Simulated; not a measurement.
# Cu_Zn-H (0) in a 64-atom cell of ZnS (F-43m), part 2 of 2

One charge state (0) of a complex in ZnS (F-43m), run in a cell of 64 host atoms with 1 Cu put on a site of the host and 1 H added.

Plane-wave PAW DFT, PBE; relaxation and single points of a defect supercell.

So far. Step 2 (Relaxation, PBE): Neighbours of the added atoms: H65: S8 1.36, Zn12 2.57, Zn19 2.57 Å.

## Step 3: Levels and charges at this geometry

Level of this step: plane-wave PAW DFT, PBE; single point of a neutral defect supercell on the structure relaxed with PBE.

Defect states can disperse in a cell of this size, so the energy is taken again at a 2×2×2 shifted mesh, on the relaxed structure. This run also reports how far each state near the gap is spread.

The sampling is now a 2×2×2 shifted mesh.

q0.point/input.yaml reads:

```yaml
crystal:
  checkpoint: "../q0.relax_smeared.run"
  host: checkpoint
basis:
  ecutwfc: 420
  xc_grid: 2
hamiltonian:
  xc: pbe
kpoints:
  mp_grid: { grid: [2, 2, 2], shift: [0.5, 0.5, 0.5] }
scf:
  occupations: { method: fermi_dirac, width: 0.01 }
  max_iter: 100
output:
  forces: true
  eigenvalues: true
  charged_corrections:
    epsilon: 5.95
    static_epsilon: 9.38
    defect_position: [0.5, 0.5, 0.5]
  eigenstates: { localisation: true }
  populations: true
  band_densities: [{ bands: [v1, v1] }, { bands: [c1, c1] }]
  write_density: true
  write_potential: true
  volumetric_format: npy
checkpoint:
  read: "../q0.relax_smeared.run"
  write: "../q0.point.run"
  compress: false
  write_wavefunctions: false
  write_every: 100000
```

Started as:

```sh
dft run input.yaml --threads 4 --pin off --max-ram 7536MiB --backend cpu --events-out ev --progress --plain --runs-dir out
```

Numbers of over 12 decimals in the logs are rounded to 6 here.

What it wrote:

```text
[...]
Warning: the atoms were moved onto the symmetric positions of the space group found under crystal.symmetry.tolerance 1.0e-5 (fractional; [...]
Warning: checkpoint.read: the run can stay near the saved state's solution: 30 site(s) moved relative to the saved geometry (max |Δs| = 3.612e-6 fractional); [...]
crystal.checkpoint: the structure is that of <dir>, a `relax` run, at its step 9: its result, under pbe at a charge of 0 e; 65 atoms read, 0 with a starting moment; crystal.structure_sha256 for this input is
[...]
Crystal: 65 atoms, lattice volume = 1290.420 Å³
Basis set: ecut = 420 eV, 25269 PW (Γ), exchange–correlation on 150×150×150 points (8 copies of the dense FFT grid, shifted against one another)
Bands: 357, of which v1, the nominal top of the filled ones, is band 292 counted from 1 (291 counted from 0)
Symmetry: 6 space group operations
[...]
k-points: 2 of 8 (time reversal used)
[...]
iter 1 solved again at ethr=4.93e-6 eV; its pass at ethr=3.10e-3 eV (dr2=2.88e-2 eV) is discarded
[...]
SCF iter   8: F=-138447.624201 eV  HF=-138447.624201 eV  |F-HF|=1.88e-8  |Δ(HF+E_count)|=   1.15e-6  Δρ=1.96e-6  dr2=3.82e-8  ethr=1.71e-11  ⟨swp⟩=18.0  Hψ=6164  notcnv=0
SCF 1 converged in 8 iterations: F = -138447.624201 eV  dr2 = 3.82e-8
[...]
SCF converged after 8 iterations
Free energy (F): -138447.624201 eV
[...]
Internal energy: -138447.624201 eV  (E = F + TS)
E sigma→0 (E₀):  -138447.624201 eV
Fermi energy:    7.220169 eV
[...]
--- Forces (eV/Å), atoms counted from 1 ---
  atom   1  Zn     0.00078439     0.00078439    -0.00078439
  atom   2  Zn     0.00930198    -0.00039332     0.00039332
  [... 5 atoms left out ...]
  atom   8  S      0.08447854     0.08447854    -0.08447854
  [... 22 atoms left out ...]
  atom  31  S      0.02111003    -0.01582606     0.01582606
  [... 12 atoms left out ...]
  atom  44  Zn     0.00382945    -0.00130740     0.00663645
  [... 1 atom left out ...]
  atom  46  S     -0.01582606    -0.01582606    -0.02111003
  [... 4 atoms left out ...]
  atom  51  Zn     0.00382945    -0.00663645     0.00130740
  [... 1 atom left out ...]
  atom  53  S     -0.01582606     0.02111003     0.01582606
  [... 3 atoms left out ...]
  atom  57  Cu    -0.01335903    -0.01335903     0.01335903
  atom  58  Zn     0.00283753     0.00623486    -0.00623486
  atom  59  Zn     0.00623486     0.00623486    -0.00283753
  atom  60  Zn     0.00623486     0.00283753    -0.00623486
  [... 5 atoms left out ...]
  max |Σ_I F_I| component: 7.25e-6 eV/Å
--- Band table (eV) ---
[...]
--- Löwdin populations: 65 sites ---
  site symbol       q [e]
     0     Zn     10.7271
     1     Zn     10.7298
  [... 5 atoms left out ...]
     7      S      6.6203
  [... 22 atoms left out ...]
    30      S      7.0100
  [... 12 atoms left out ...]
    43     Zn     10.7281
  [... 1 atom left out ...]
    45      S      7.0100
  [... 4 atoms left out ...]
    50     Zn     10.7281
  [... 1 atom left out ...]
    52      S      7.0100
  [... 3 atoms left out ...]
    56     Cu     18.4816
    57     Zn     10.7307
    58     Zn     10.7307
    59     Zn     10.7307
  [... 5 atoms left out ...]
  spilling = 0.010690 (of n_electrons = 584.000000)
--- Band densities, each state counted as filled ---
  window                                       electrons  max residual (eV)  cut levels
  bands: [v1, v1]                               2.000000             2.4e-9           1
  bands: [c1, c1]                               2.000000             3.8e-4           0
```

It took 94 s on 4 threads of Arm Neoverse V2, shared host; peak memory 4.2 GiB.

Reading the cycles: dr2 is the Hartree energy of the density residual (eV), the measure of convergence; HF is the Harris–Foulkes estimate of the energy, which meets the free energy F at convergence.

Under PBE at a 2×2×2 shifted mesh the largest force component on this structure is 0.08 eV/Å.

From eigenstates.tsv, first k-point; energies on the run's zero. The participation number counts the atoms that a state is spread over, of 65; bands count from 0.

```
spin  band  energy (eV)  occupation  participation  largest share on  share
both   286        5.256        2.00           28.7              Cu57   0.13
both   287        5.256        2.00           28.7              Cu57   0.13
both   288        5.351        2.00            2.7              Cu57   0.60
both   289        5.351        2.00            2.7              Cu57   0.60
both   290        6.073        2.00            3.4              Cu57   0.52
both   291        6.073        2.00            3.4              Cu57   0.52
both   292        8.361        0.00           61.2              Zn12   0.03
both   293        8.746        0.00           35.8                S8   0.09
both   294        9.085        0.00           50.4                S8   0.04
both   295        9.366        0.00           53.8              Zn12   0.03
both   296        9.384        0.00           57.9              Zn12   0.03
```

Under PBE at the first k-point of a 2×2×2 shifted mesh, the highest filled state is spread over 3 of 65 atoms, and the lowest empty one, 2.29 eV above it, is spread over 61 of 65 atoms.

Valence electrons by atom (Löwdin), nearest atoms first, with the excess over far atoms of the same element, which can also hold differences between inequivalent host sites (the log counts sites from 0):

```
atom  distance from the centre (Å)  electrons  excess
Cu57                          0.58     18.482       -
 S46                          2.35      7.010  -0.069
 S53                          2.36      7.010  -0.069
 S31                          2.36      7.010  -0.069
  S8                          2.70      6.620  -0.458
Zn59                          3.82     10.731   0.003
Zn60                          3.82     10.731   0.003
Zn58                          3.83     10.731   0.003
```

Smooth density of the highest filled band in the ac plane at fractional y = 0.500, through the centre, with atoms of Zn and Cu within 0.45 Å of it.

Values in units of 1e-1 Å⁻³, 13 rows by 16 columns, each cell a mean:
```
0.0 0.0 0.0 0.0 0.0 0.0 0.0 0.0 0.0 0.0 0.0 0.0 0.0 0.0 0.0 0.0
0.0 0.0 0.0 0.0 0.0 0.0 0.0 0.0 0.0 0.0 0.0 0.0 0.0 0.0 0.0 0.0
0.0 0.0 0.0 0.0 0.0 0.0 0.0 0.0 0.0 0.0 0.0 0.0 0.0 0.0 0.0 0.0
0.0 0.0 0.0 0.0 0.1 0.0 0.0 0.0 0.0 0.0 0.0 0.0 0.0 0.0 0.0 0.0
0.0 0.0 0.0 0.0 0.0 0.0 0.0 0.1 0.2 0.0 0.0 0.0 0.0 0.0 0.0 0.0
0.0 0.0 0.0 0.0 0.0 0.0 0.0 0.7 5.4 1.4 0.1 0.0 0.0 0.0 0.0 0.0
0.0 0.0 0.0 0.0 0.0 0.0 0.0 0.0 2.3 1.9 0.2 0.0 0.0 0.0 0.0 0.0
0.0 0.0 0.0 0.0 0.0 0.0 0.0 0.0 0.0 0.1 0.1 0.0 0.0 0.0 0.0 0.0
0.0 0.0 0.0 0.0 0.0 0.0 0.0 0.0 0.0 0.0 0.0 0.0 0.0 0.0 0.0 0.0
0.0 0.0 0.0 0.0 0.0 0.0 0.0 0.0 0.0 0.0 0.0 0.1 0.1 0.0 0.0 0.0
0.0 0.0 0.0 0.0 0.0 0.0 0.0 0.0 0.0 0.0 0.0 0.0 0.0 0.0 0.0 0.0
0.0 0.0 0.0 0.0 0.0 0.0 0.0 0.0 0.0 0.0 0.0 0.0 0.0 0.0 0.0 0.0
0.0 0.0 0.0 0.0 0.0 0.0 0.0 0.0 0.0 0.0 0.0 0.0 0.0 0.0 0.0 0.0
```
Columns run along a (10.9 Å), rows up along c (10.9 Å). Atoms in or near the plane, at fractional coordinates: Zn at (0.00, 0.00), Zn at (0.24, 0.24), Zn at (0.00, 0.50), Zn at (0.25, 0.75), Zn at (0.50, 0.00), Zn at (0.75, 0.25), Cu at (0.53, 0.53), Zn at (0.75, 0.75).

Smooth density of the lowest empty band in the ac plane at fractional y = 0.500, through the centre, with atoms of Zn and Cu within 0.45 Å of it.

Ten even steps from '_' (-1.80 × 1e-3 Å⁻³) to '@' (5.90 × 1e-3 Å⁻³), each cell a mean:
```
::====----::::::::::----==**++::--****==----::::::::----====::
======--::::::::::::::----==******++==----::::----::::----====
==----::::----------::::----======----::::------------::------
----::::----==++++==----::----------::::----==++====----::::--
::::----==++**++==++==------::--::::::----++++==++++==----::::
::------==**++....==++==----::::::::----==++--..--++++----::::
--------==**++--::++++==----::::--------==++--::==++==----::--
----------==++++++++==----::::----------====++++++==----::----
====----------====----::::::----------------====----::::::----
**++==--------------::::::::--====----------------::::----==++
++****==----::::::::::::::::--==##++------------::::----==****
__==##++----::::::::::::::::::++%%**==--------::::----==****::
::++**++----::::::::::::::::::--------------::::::----==++**--
****++------------::::::::::::::::::::::::::------::----==++**
====----::----====--::::::::::::::::::::::----------::::----==
----::::--==**####**==::::::::::::::::::--====++==----::::::--
::::----==##@@@@@@@@**==--::::::::::::--==++++==++++==--::::::
::::--==**@@##..::%%%%++----::::::::----++**--__::++++----::::
::::----++##**::==@@%%++----::::::::----==**==::==**++----::::
::::::--==++##%%@@%%++--------------::----++******++==--::::::
----::::----++****==--::::----==------------==++==----::::::--
==----::::----------::::--==++****++----------------::::----==
======--::::::----::::--==++********++==----------::----======
..--==----::::::::::----==**==__..****==--------::::----====::
```
Columns run along a (10.9 Å), rows up along c (10.9 Å). Atoms in or near the plane, at fractional coordinates: Zn at (0.00, 0.00), Zn at (0.24, 0.24), Zn at (0.00, 0.50), Zn at (0.25, 0.75), Zn at (0.50, 0.00), Zn at (0.75, 0.25), Cu at (0.53, 0.53), Zn at (0.75, 0.75).

Electrostatic potential energy in the ac plane at fractional y = 0.500, through the centre, with atoms of Zn and Cu within 0.45 Å of it. With pseudopotentials it is smooth inside the atoms' cores, unlike the true potential.

Values in eV, 13 rows by 16 columns, each cell a mean:
```
-22   1   9  10  10  10   5 -17 -22   0   9  10  11  10   4 -18
  7   8   9   8   7   8   8   8   7   8   9   8   8   8   8   7
 10  10   6 -16 -22   0   9  10  11  10   5 -16 -20   1   9  10
 11  10   4 -22 -29  -3   9  11  11  10   3 -25 -28  -2   9  11
  9   9   8   5   4   8   9   9   7   8   8   4   3   8   9   9
-13   3   9  10  10  10   9  -3 -26 -11   8  10  10  10   6  -9
-31  -4   9  11  11  11  10  -3 -25 -10   9  11  11  10   3 -27
 -4   6   9  10  10  10  10   9   8   9  10  10  10   9   7  -1
 10   9   8   1   1   8  10  11  11  10   8  -1  -5   6   9  10
 11  10   1 -28 -29   0  10  11  11  10   3 -27 -32  -5   9  11
 10   9   5 -14 -14   4   9  10  10  10   7  -8 -12   4   9  10
  4   8   8   8   9   9   8   5   3   8   9   9   9   9   8   5
-27  -2   9  10  11  10   4 -23 -28  -3   9  10  11  10   3 -23
```
Columns run along a (10.9 Å; values clipped at the 3rd and 97th percentile), rows up along c (10.9 Å). Atoms in or near the plane, at fractional coordinates: Zn at (0.00, 0.00), Zn at (0.24, 0.24), Zn at (0.00, 0.50), Zn at (0.25, 0.75), Zn at (0.50, 0.00), Zn at (0.75, 0.25), Cu at (0.53, 0.53), Zn at (0.75, 0.75).

## Step 4: A variation

The first relaxation is repeated from another random start, with a change in its input.

q0.try0/input.yaml reads:

```yaml
crystal:
  lattice:
    - [10.88705284, 0.0, 0.0]
    - [0.0, 0.0, -10.88705284]
    - [0.0, 10.88705284, 0.0]
  atoms:
    - { symbol: Zn, position: [0.0, 0.0, 0.0] }
    - { symbol: Zn, position: [0.0, 0.25, 0.25] }
[... 5 atom lines left out ...]
    - { symbol: S, position: [0.375, 0.375, 0.375] }
[... 3 atom lines left out ...]
    - { symbol: Zn, position: [0.25, 0.25, 0.5] }
[... 6 atom lines left out ...]
    - { symbol: Zn, position: [0.25, 0.5, 0.25] }
[... 8 atom lines left out ...]
    - { symbol: Zn, position: [0.25, 0.75, 0.5] }
[... 2 atom lines left out ...]
    - { symbol: S, position: [0.375, 0.625, 0.625] }
[... 2 atom lines left out ...]
    - { symbol: Zn, position: [0.5, 0.25, 0.25] }
[... 11 atom lines left out ...]
    - { symbol: S, position: [0.625, 0.375, 0.625] }
[... 3 atom lines left out ...]
    - { symbol: Zn, position: [0.5, 0.75, 0.25] }
[... 2 atom lines left out ...]
    - { symbol: S, position: [0.625, 0.625, 0.375] }
[... 3 atom lines left out ...]
    - { symbol: Cu, position: [0.5, 0.5, 0.5] }
    - { symbol: Zn, position: [0.5, 0.75, 0.75] }
[... 6 atom lines left out ...]
    - { symbol: H, position: [0.301703, 0.301703, 0.301703] }
  host:
    repeats: [2, 2, 2]
    atoms:
      - { symbol: Zn, position: [0.0, 0.0, 0.0] }
      - { symbol: Zn, position: [0.0, 0.5, 0.5] }
      # ... 6 more atoms of the perfect host
basis:
  ecutwfc: 420
  xc_grid: 2
hamiltonian:
  xc: pbe
kpoints:
  mp_grid: { grid: [1, 1, 1] }
scf:
  occupations: { method: cold, width: 0.2 }
  max_iter: 100
output:
  forces: true
  charged_corrections:
    epsilon: 5.95
    static_epsilon: 9.38
    defect_position: [0.5, 0.5, 0.5]
relax:
  f_tol: 0.01
  max_steps: 40
  random_displacement: { amplitude: 0.05, seed: 3434 }
```

What it wrote:

```text
[...]
Crystal: 65 atoms, lattice volume = 1290.420 Å³
Basis set: ecut = 420 eV, 25269 PW (Γ), exchange–correlation on 150×150×150 points (8 copies of the dense FFT grid, shifted against one another)
Bands: 357, of which v1, the nominal top of the filled ones, is band 292 counted from 1 (291 counted from 0)
Symmetry: 1 space group operations
k-points: 1
[...]
SCF iter   1: F=—  HF=-138444.924378 eV  |F-HF|=—  |Δ(HF+E_count)|=         —  Δρ=1.11e-3  dr2=2.60e-2  ethr=1.77e-3  ⟨swp⟩=14.0  Hψ=1910  notcnv=0
[...]
SCF iter   8: F=-138444.926173 eV  HF=-138444.926173 eV  |F-HF|=1.72e-7  |Δ(HF+E_count)|=   4.39e-6  S|Δr|=   3.41e-8  Δρ=3.31e-6  dr2=1.43e-7  ethr=4.28e-10  ⟨swp⟩=4.0  Hψ=1237  notcnv=0
SCF 1 converged in 8 iterations: F = -138444.926173 eV  dr2 = 1.43e-7
[...]
relax step   1: F+E_penalty+E_count = -138444.92617655 eV  Δ(F+E_penalty+E_count) = +0.000e0 eV  max|allowed force component| = 9.805e-1 eV/Å  Δτ_max = 0.0000 Å  (8 SCF iters, dr2 threshold 2.50e-6 eV, accepted)
[...]
relax step   2: F+E_penalty+E_count = -138445.57653436 eV  Δ(F+E_penalty+E_count) = -6.504e-1 eV  max|allowed force component| = 5.392e-1 eV/Å  Δτ_max = 0.1092 Å  (7 SCF iters, dr2 threshold 6.01e-5 eV, accepted)
[...]
relax step   5: F+E_penalty+E_count = -138446.09403320 eV  Δ(F+E_penalty+E_count) = -6.329e-2 eV  max|allowed force component| = 9.205e-2 eV/Å  Δτ_max = 0.1935 Å  (10 SCF iters, dr2 threshold 3.60e-6 eV, accepted)
[...]
atom  19  Zn    -0.00415494    -0.00382953    -0.00221109
  [... 11 atoms left out ...]
  atom  31  S     -0.00030192    -0.00131416    -0.00158029
  [... 2 atoms left out ...]
  atom  34  Zn     0.00230294    -0.00251507     0.00411363
  [... 9 atoms left out ...]
  atom  44  Zn    -0.00053483     0.00491310    -0.00106348
  [... 1 atom left out ...]
  atom  46  S      0.00140386     0.00086757     0.00166808
  [... 6 atoms left out ...]
  atom  53  S     -0.00227109     0.00030115     0.00023917
  [... 3 atoms left out ...]
  atom  57  Cu    -0.00257354    -0.00374023     0.00182607
[...]
atom  65  H     -0.00016706     0.00002358    -0.00099382
  max |Σ_I F_I| component: 2.11e-6 eV/Å
--- Band table (eV) ---
[...]
--- Relaxed structure (8 steps of the walk, 8 accepted, 0 SCFs on fresh bases) ---
  F+E_penalty+E_count = -138446.10380533 eV   max|allowed force component| = 4.924e-3 eV/Å
  beside F it holds: electron-count term
  atoms:
    - { symbol: Zn, position: [1.1573818674267559e-5, -0.000553, 0.000461] }
    - { symbol: Zn, position: [-0.000893, 0.250139, 0.251162] }
[...]
- { symbol: S, position: [0.356394, 0.355788, 0.356849] }
[...]
- { symbol: Zn, position: [0.242445, 0.241866, 0.513568] }
[...]
- { symbol: Zn, position: [0.242407, 0.512516, 0.242882] }
[...]
- { symbol: S, position: [0.374085, 0.624009, 0.625048] }
[...]
- { symbol: Zn, position: [0.513154, 0.241821, 0.242843] }
    [... 9 atoms left out ...]
    - { symbol: Zn, position: [0.750820, 0.251808, 0.503014] }
    [... 1 atom left out ...]
    - { symbol: S, position: [0.624589, 0.373513, 0.625046] }
    [... 6 atoms left out ...]
    - { symbol: S, position: [0.624589, 0.624018, 0.374555] }
    [... 3 atoms left out ...]
    - { symbol: Cu, position: [0.530924, 0.530337, 0.531409] }
    [... 7 atoms left out ...]
    - { symbol: H, position: [0.284539, 0.283806, 0.284934] }
[key lines of the parts left out:]
SCF converged after 5 iterations
Free energy (F): -138446.103805 eV
Fermi energy:    6.977674 eV
```

Run time: 1.8 min. Hardware: 4 threads; peak memory 1.6 GiB; 6.7 min of CPU time.

What was changed: wide smearing. The energy stays within 0.1 meV, so this change doesn't matter here.

From the caveats of place-levels on the PBE run of this state at a 2×2×2 shifted mesh, each cut to its opening words:

- charge 0: its displacements don't fall off away from the defect: farther atoms stand 0.026 Å off the host's places

## Step 5: Summary of results

| Quantity | Value |
| --- | --- |
| charge | 0 |
| total moment | none, the run has no spin polarisation |
| energy gained in the first finished relaxation of this state as set up | 1.28 eV, from the start as set up |
| largest displacement from the places given at the start | 0.58 Å |
| atoms nearest to the centre | Cu 0.58, S 2.35, S 2.36, S 2.36, S 2.70, Zn 3.82, Zn 3.82, Zn 3.83, Zn 3.83, Zn 3.83, Zn 3.83, Zn 3.84, Zn 3.84, Zn 3.84 Å |
| highest filled state at the first k-point | spread over 3 of 65 atoms |
| lowest empty state at the first k-point | 2.29 eV above it, spread over 61 of 65 atoms |

At charge 0 the cell relaxes by 1.28 eV from its start (a figure that depends in part on that start) in its first finished relaxation; after the last one (PBE) atoms stand up to 0.58 Å from the places given at the start; at the first k-point the highest filled state is spread over 3 of 65 atoms and the lowest empty one lies 2.29 eV above it. place-levels (PBE) holds charge 0 at 0 μB. The energy fell by 1.283 eV from the randomly displaced start; against the sites as typed, Cu57 ends farthest off, by 0.58 Å, once the mean shift is taken out. What this leaves open: PBE makes the gap too small and tends to spread out bound carriers.

[Logs are printed without paths, hosts, clocks, repeated set-up lines and the standing remarks that a program may print on its own settings, such as how far it seeks lower states.]

[Hosts, paths, dates, database ids (printed as entryN), source tags and the programs' standing remarks are cut or masked in the printed files.]

[A defect's name tells the site on which it was built; relaxed atoms can leave that site.]

[For some hosts the program warned that the k-mesh of the response run may be too coarse for force constants and the static dielectric constant; such warnings are not shown here.]
